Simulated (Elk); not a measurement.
# CaF2 (Fluorite): what the settings do to the optical spectrum

Settings are changed, step by step, from a base run on CaF2 (Fluorite).

Program: Elk 11.2.3 (patched build). Level of theory: DFT, PBE, all-electron APW+lo, Dirac cores, scalar-relativistic bands, independent-particle optical response without local fields. Results are calculated unless marked as measured.

**1. Starting point**

Symmetry: Fm-3m, No. 225, cubic system. The conventional cell has a = 5.462 Å, b = 5.462 Å, c = 5.462 Å, α = 90.00°, β = 90.00°, γ = 90.00°. Nearest to Ca lie 8 F at 2.37 Å. Nearest to F lie 4 Ca at 2.37 Å. Farther neighbours and most contacts between anions are not listed.

**2. Ground state**

First the ground state: is it a metal or has it a gap?

This step: DFT, PBE, all-electron APW+lo, Dirac cores, scalar-relativistic bands, ground state (Elk 11.2.3 (patched build)).

Contents of elk.in:

```
tasks
  0
  120

xctype
  20

nempty
  14

lorbcnd
  .true.

rgkmax
  7.0

swidth
  0.0018375

maxscl
  100

epsengy
  1e-05

sppath
  './'

avec
  0.000000000000 5.160842046353 5.160842046353
  5.160842046353 0.000000000000 5.160842046353
  5.160842046353 5.160842046353 0.000000000000

atoms
  2
  'Ca.in'
  1
  0.000000000000 0.000000000000 0.000000000000   0.000 0.000 0.000
  'F.in'
  2
  0.750000000000 0.750000000000 0.750000000000   0.000 0.000 0.000
  0.250000000000 0.250000000000 0.250000000000   0.000 0.000 0.000

ngridk
  10 10 10
```

On the command line:

```console
$ OMP_NUM_THREADS=4 elk
```

Numbers of over 12 decimals in the logs are rounded to 6 here.

Log:

```text
┌─────────────────────────┐
│ Elk code version 11.2.3 │
└─────────────────────────┘

All units are atomic (Hartree, Bohr, etc.)

┌─────────────────────────────────────────────────┐
│ Ground-state run starting from atomic densities │
└─────────────────────────────────────────────────┘

Lattice vectors :
   0.000000000       5.160842046       5.160842046
   5.160842046       0.000000000       5.160842046
   5.160842046       5.160842046       0.000000000

Reciprocal lattice vectors :
 -0.6087364475      0.6087364475      0.6087364475
[...]
valence                     :    24.00000000
 interstitial                :    1.679863736
 muffin-tins (core leakage)
  species : 1 (Ca)
[...]
species : 2 (F)
   atom 1                    :    9.057097716     ( -0.2954228435E-06)
   atom 2                    :    9.057097716     ( -0.2954228435E-06)
 total in muffin-tins        :    36.32013626
 total calculated charge     :    38.00000464
 total charge                :    38.00000000
 error                       :   0.4635177540E-05

┌──────────────────────────────┐
│ Self-consistent loop stopped │
└──────────────────────────────┘

Wrote STATE.OUT
[key lines of the parts left out:]
total energy                :     -880.43974627965
```

Elapsed: 12 s, on 4 threads of Arm Neoverse V1, shared host; peak memory 0.11 GiB; 39 s of CPU time.

This step gave:

| Item | Value |
| --- | --- |
| total energy | -880.4 Ha |
| Fermi energy | 0.4919 eV |
| DOS at the Fermi level | 2.00e-9 states/eV/cell |
| gap on the k-mesh | 7.340 eV |
| direct gap on the mesh | 7.594 eV |

There is a gap, 7.34 eV on this mesh (points off the mesh can give less), so no carriers' term is needed.

**3. Independent particles**

The spectrum is a sum over vertical transitions between filled and empty bands at the fixed density, so many empty bands are needed.

This step: DFT, PBE, all-electron APW+lo, Dirac cores, scalar-relativistic bands, independent-particle optical response without local fields (Elk 11.2.3 (patched build)).

Edit elk.in of step 2 so:

```diff
@@ -1,4 +1,6 @@
 tasks
-  0
-  120
+  121
+
+optcomp
+  1 1
 
@@ -17,9 +19,7 @@
 swidth
-  0.0018375
+  0.0055124
 
-maxscl
-  100
-
-epsengy
-  1e-05
+wplot
+  400 100 0
+  0.0 0.80849
```

On the command line:

```console
$ OMP_NUM_THREADS=4 elk
```

Log:

```text
┌─────────────────────────────────┐
│ Elk code version 11.2.3 started │
└─────────────────────────────────┘

Info(readinput): the functional depends on the density's gradient
 muffin-tin radial points multiplied by    2.00000
 (not where nrmtscf is given)

┌────────────────────┐
│ Current task : 121 │
└────────────────────┘

Info(dielectric):
 dielectric tensor written to EPSILON_ij.OUT
 optical conductivity written to SIGMA_ij.OUT
 for components
  i = 1, j = 1

┌──────────────────┐
│ Elk code stopped │
└──────────────────┘
```

Run time: 2.6 s. Hardware: 4 threads; peak memory 0.04 GiB; 10 s of CPU time.

Numbers from this step:

- electronic dielectric constant ε∞, mean over x, y and z (by symmetry where fewer were run): 2.238
- main peak of Im epsilon, first axis: 10.66 eV
- centre of weight of the strongest loss peak in the window: 13.81 eV

Values under the direct gap are tails of Lorentzian lines. Im ε, E ∥ x against photon energy; read off at these points:

photon energy (eV), Im ε, E ∥ x and a bar:
```
      0.0       0.00 
      1.0       0.00 
      2.0       0.00 
      3.0       0.01 
      4.0       0.01 
      5.0       0.02 
      6.0       0.03 
      7.0       0.06 
      8.0       0.40 ###
      9.0       0.71 #####
     10.0       2.72 #################
     10.7       4.67 ##############################
     11.0       4.19 ###########################
     12.0       2.27 ###############
     13.0       1.52 ##########
     14.0       0.46 ###
     15.0       0.44 ###
     16.0       0.65 ####
     17.0       0.71 #####
     18.0       0.67 ####
     19.0       0.63 ####
     20.0       0.50 ###
     21.0       0.53 ###
```

The Im ε, E ∥ x has its highest peak at 10.7 eV. 

**4. RPA with local fields**

Local fields let the induced charge screen the field inside the cell, which as a rule lowers ε, most along directions where the density is uneven.

This step: DFT, PBE, all-electron APW+lo, Dirac cores, scalar-relativistic bands, RPA, optical limit (Elk 11.2.3 (patched build)).

Edit elk.in of step 3 so:

```diff
@@ -1,3 +1,9 @@
 tasks
-  121
+  320
+
+fxctype
+  1
+
+gmaxrf
+  2.2
```

On the command line:

```console
$ OMP_NUM_THREADS=4 elk
```

Log:

```text
┌─────────────────────────────────┐
│ Elk code version 11.2.3 started │
└─────────────────────────────────┘

Info(readinput): the functional depends on the density's gradient
 muffin-tin radial points multiplied by    2.00000
 (not where nrmtscf is given)

┌────────────────────┐
│ Current task : 320 │
└────────────────────┘

Info(tddftlr):
 Dielectric tensor written to EPSILON_TDDFT_ij.OUT
 Inverse written to EPSINV_TDDFT_ij.OUT
 Macroscopic part written to EPSM_TDDFT_ij.OUT
 for components
  i = 1, j = 1

 Faraday angle parameters Δδ and Δβ written to FARADAY.OUT
 MOKE Kerr angle written to KERR_TDDFT.OUT
 Magnetic linear dichroism (MLD) spectrum written to MLD.OUT

 Note that the q-vector is zero and therefore the head of the
 tensor is a 3 × 3 matrix and the wings are 3 × ngrf matrices

┌──────────────────┐
│ Elk code stopped │
└──────────────────┘
```

Wall time 7.1 min (4 threads); peak memory 0.12 GiB.

Numbers from this step:

```
electronic dielectric constant ε∞, mean over x, y and z (by symmetry where fewer were run) : 2.115
main peak of Im epsilon, first axis                                                        : 10.68 eV
centre of weight of the strongest loss peak in the window                                  : 13.88 eV
```

The runs together. The Im ε by photon energy; read off at these points:

| photon energy (eV) | base run | RPA with local fields |
| --- | --- | --- |
| 0.00 | 0 | - |
| 0.50 | 0.00106 | 9.6e-4 |
| 1.00 | 0.00214 | 0.00196 |
| 1.50 | 0.00328 | 0.00300 |
| 2.00 | 0.00451 | 0.00412 |
| 2.50 | 0.00586 | 0.00535 |
| 3.00 | 0.00738 | 0.00675 |
| 3.50 | 0.00916 | 0.00838 |
| 4.00 | 0.0113 | 0.0103 |
| 4.50 | 0.0139 | 0.0127 |
| 5.00 | 0.0172 | 0.0157 |
| 5.50 | 0.0215 | 0.0197 |
| 6.00 | 0.0277 | 0.0254 |
| 6.50 | 0.0373 | 0.0343 |
| 7.00 | 0.0553 | 0.0511 |
| 7.50 | 0.124 | 0.116 |
| 8.00 | 0.397 | 0.377 |
| 8.50 | 0.658 | 0.620 |
| 9.00 | 0.713 | 0.658 |
| 9.50 | 0.868 | 0.761 |
| 10.00 | 2.72 | 2.26 |
| 10.50 | 4.23 | 3.77 |
| 10.67 | 4.74 | 4.38 |
| 11.00 | 4.19 | 4.05 |
| 11.50 | 2.64 | 2.59 |
| 12.00 | 2.27 | 2.14 |
| 12.50 | 2.21 | 2.08 |
| 13.00 | 1.52 | 1.52 |
| 13.50 | 1.02 | 1.04 |
| 14.00 | 0.461 | 0.467 |
| 14.50 | 0.411 | 0.411 |
| 15.00 | 0.443 | 0.446 |
| 15.50 | 0.512 | 0.501 |
| 16.00 | 0.647 | 0.617 |
| 16.50 | 0.542 | 0.513 |
| 17.00 | 0.712 | 0.664 |
| 17.50 | 0.541 | 0.506 |
| 18.00 | 0.667 | 0.615 |
| 18.50 | 0.482 | 0.418 |
| 19.00 | 0.628 | 0.524 |
| 19.50 | 0.530 | 0.473 |
| 20.00 | 0.496 | 0.448 |
| 20.50 | 0.601 | 0.511 |
| 21.00 | 0.526 | 0.437 |
| 21.50 | 0.607 | 0.516 |

ε∞ goes from 2.24 to 2.11, the main peak stays at 10.7 eV and the centre of weight of the strongest loss peak goes from 13.8 to 13.9 eV, at 30 times the base run's time with the bands' step included (this step alone took 7.1 min, against 2.6 s).

**5. ALDA kernel**

ALDA on top of RPA lets exchange and correlation respond too.

This step: DFT, PBE, all-electron APW+lo, Dirac cores, scalar-relativistic bands, linear-response TDDFT with the ALDA kernel, optical limit (Elk 11.2.3 (patched build)).

Edit elk.in of step 4 so:

```diff
@@ -4,3 +4,3 @@
 fxctype
-  1
+  3
```

On the command line:

```console
$ OMP_NUM_THREADS=4 elk
```

Log:

```text
┌─────────────────────────────────┐
│ Elk code version 11.2.3 started │
└─────────────────────────────────┘

Info(readinput): the functional depends on the density's gradient
 muffin-tin radial points multiplied by    2.00000
 (not where nrmtscf is given)

┌────────────────────┐
│ Current task : 320 │
└────────────────────┘

Info(tddftlr):
 Dielectric tensor written to EPSILON_TDDFT_ij.OUT
 Inverse written to EPSINV_TDDFT_ij.OUT
 Macroscopic part written to EPSM_TDDFT_ij.OUT
 for components
  i = 1, j = 1

 Faraday angle parameters Δδ and Δβ written to FARADAY.OUT
 MOKE Kerr angle written to KERR_TDDFT.OUT
 Magnetic linear dichroism (MLD) spectrum written to MLD.OUT

 Note that the q-vector is zero and therefore the head of the
 tensor is a 3 × 3 matrix and the wings are 3 × ngrf matrices

┌──────────────────┐
│ Elk code stopped │
└──────────────────┘
```

The job ended after 7.4 min (4 threads; peak memory 0.12 GiB; 28 min of CPU time).

Numbers from this step:

| Property | Result |
| --- | --- |
| electronic dielectric constant ε∞, mean over x, y and z (by symmetry where fewer were run) | 2.187 |
| main peak of Im epsilon, first axis | 10.66 eV |
| centre of weight of the strongest loss peak in the window | 13.85 eV |

The runs together. Im ε against photon energy; read off at these points:

| photon energy (eV) | RPA with local fields | ALDA kernel |
| --- | --- | --- |
| 1.0 | 0.00196 | 0.00213 |
| 2.0 | 0.00412 | 0.00448 |
| 3.0 | 0.00675 | 0.00736 |
| 4.0 | 0.0103 | 0.0113 |
| 5.0 | 0.0157 | 0.0172 |
| 6.0 | 0.0254 | 0.0280 |
| 7.0 | 0.0511 | 0.0569 |
| 8.0 | 0.377 | 0.425 |
| 9.0 | 0.658 | 0.771 |
| 10.0 | 2.26 | 2.64 |
| 10.7 | 4.35 | 4.80 |
| 11.0 | 4.05 | 4.29 |
| 12.0 | 2.14 | 2.25 |
| 13.0 | 1.52 | 1.46 |
| 14.0 | 0.467 | 0.445 |
| 15.0 | 0.446 | 0.451 |
| 16.0 | 0.617 | 0.642 |
| 17.0 | 0.664 | 0.694 |
| 18.0 | 0.615 | 0.646 |
| 19.0 | 0.524 | 0.578 |
| 20.0 | 0.448 | 0.465 |
| 21.0 | 0.437 | 0.473 |

Against “RPA with local fields”: ε∞ goes from 2.11 to 2.19, the main peak stays at 10.7 eV and the centre of weight of the strongest loss peak goes from 13.9 to 13.8 eV, at about the same cost with the bands' step included (this step alone took 7.4 min, against 7.1 min).

**6. Cost and result**

Times include the step that made the bands; memory is that of the last step alone.

Times are for 4 threads of Arm Neoverse V1, shared host. The runs compared:

| no. | run | electronic dielectric constant ε∞, mean over x, y and z (by symmetry where fewer were run) | centre of weight of the strongest loss peak in the window (eV) | main peak of Im epsilon, first axis (eV) | time | memory (GiB) |
| --- | --- | --- | --- | --- | --- | --- |
| 1 | independent particles | 2.238 | 13.81 | 10.66 | 14 s | 0.04 |
| 2 | RPA with local fields | 2.115 | 13.88 | 10.68 | 7.3 min | 0.12 |
| 3 | ALDA kernel | 2.187 | 13.85 | 10.66 | 7.6 min | 0.12 |

**7. Results**

* electronic dielectric constant ε∞, mean over x, y and z (by symmetry where fewer were run) (independent particles): 2.24
* main peak of Im epsilon, first axis: 10.7 eV
* centre of weight of the strongest loss peak in the window, first axis: 13.8 eV

**Reading.** ε∞ moves most in “RPA with local fields” (-5 %) and “ALDA kernel, local fields included” (-2 %). On the mesh the gap is 7.34 eV and the least direct gap 7.59 eV, so on this mesh the band edges lie at different points. Across the runs of step 6 the electronic dielectric constant ε∞, mean over x, y and z (by symmetry where fewer were run) runs from 2.11 (RPA with local fields) to 2.24 (independent particles), while the wall time spans a factor of 32. In the base spectrum excitons and phonon-assisted transitions are missing, and so are local fields; PBE gaps are as a rule too small, which pulls the onset down and ε∞ up. The sum runs over mesh points, so small or evenly spaced maxima can still be ripples of the mesh.

[Machine, clock and banner lines and Python warnings are left out of the logs.]

[Logs are printed without paths, hosts, clocks, repeated set-up lines and the standing remarks that a program may print on its own settings, such as how far it seeks lower states.]

[Hosts, paths, dates, database ids (printed as entryN), source tags and the programs' standing remarks are cut or masked in the printed files.]
